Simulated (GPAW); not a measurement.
An input for GPAW 26.7.0 (GaN (P6_3mc)):

```python
import json
import numpy as np
from gpaw.mpi import world
from gpaw import GPAW

calc = GPAW('gs.gpw').fixed_density(kpts={'size': (6, 6, 4), 'gamma': True},
    parallel={'domain': 1, 'band': 1},
    txt='nscf.txt')
calc.diagonalize_full_hamiltonian(nbands=153)
calc.write('full.gpw', mode='all')
res = {}
kpts = calc.get_ibz_k_points()
res['kpts'] = kpts
res['eigenvalues'] = [calc.get_eigenvalues(kpt=k) for k in range(len(kpts))]
res['n_electrons'] = calc.get_number_of_electrons()

if world.rank == 0:
    with open('result.json', 'w') as f:
        json.dump(res, f, default=lambda x: x.tolist())
```

The database entry behind the starting cell differs from later determinations by our own check (about 0.3 % short, ideal inner coordinate), so it need not match the best structure at ambient conditions.

```sh
mpirun -n 4 gpaw python run.py
```

The stored states that it reads are on a 6×6×4 mesh. Symmetry: P6_3mc, No. 186, hexagonal system. Conventional cell: a = 3.180 Å, b = 3.180 Å, c = 5.166 Å, α = 90.00°, β = 90.00°, γ = 120.00°. Ga has 4 N at 1.94 to 1.95 Å nearest. Nearest to N lie 4 Ga at 1.94 to 1.95 Å. Farther neighbours and most contacts between anions are not listed.

Q: Estimate wall time and host memory on 4 MPI ranks of Arm Neoverse V1, shared host.

It took 33 s; on shared hardware allow 16 s to 66 s. Peak host memory was 1.4 GiB.

[Paths, hosts, dates, memory and timing lines, banners, echoed tables and standing remarks are left out of the program output.]

[Logs are printed without paths, hosts, clocks, repeated set-up lines and the standing remarks that a program may print on its own settings, such as how far it seeks lower states.]

[Runs of the session that timed out or met a known fault of the program may be left out.]

[Hosts, paths, dates, database ids (printed as entryN), source tags and the programs' standing remarks are cut or masked in the printed files.]
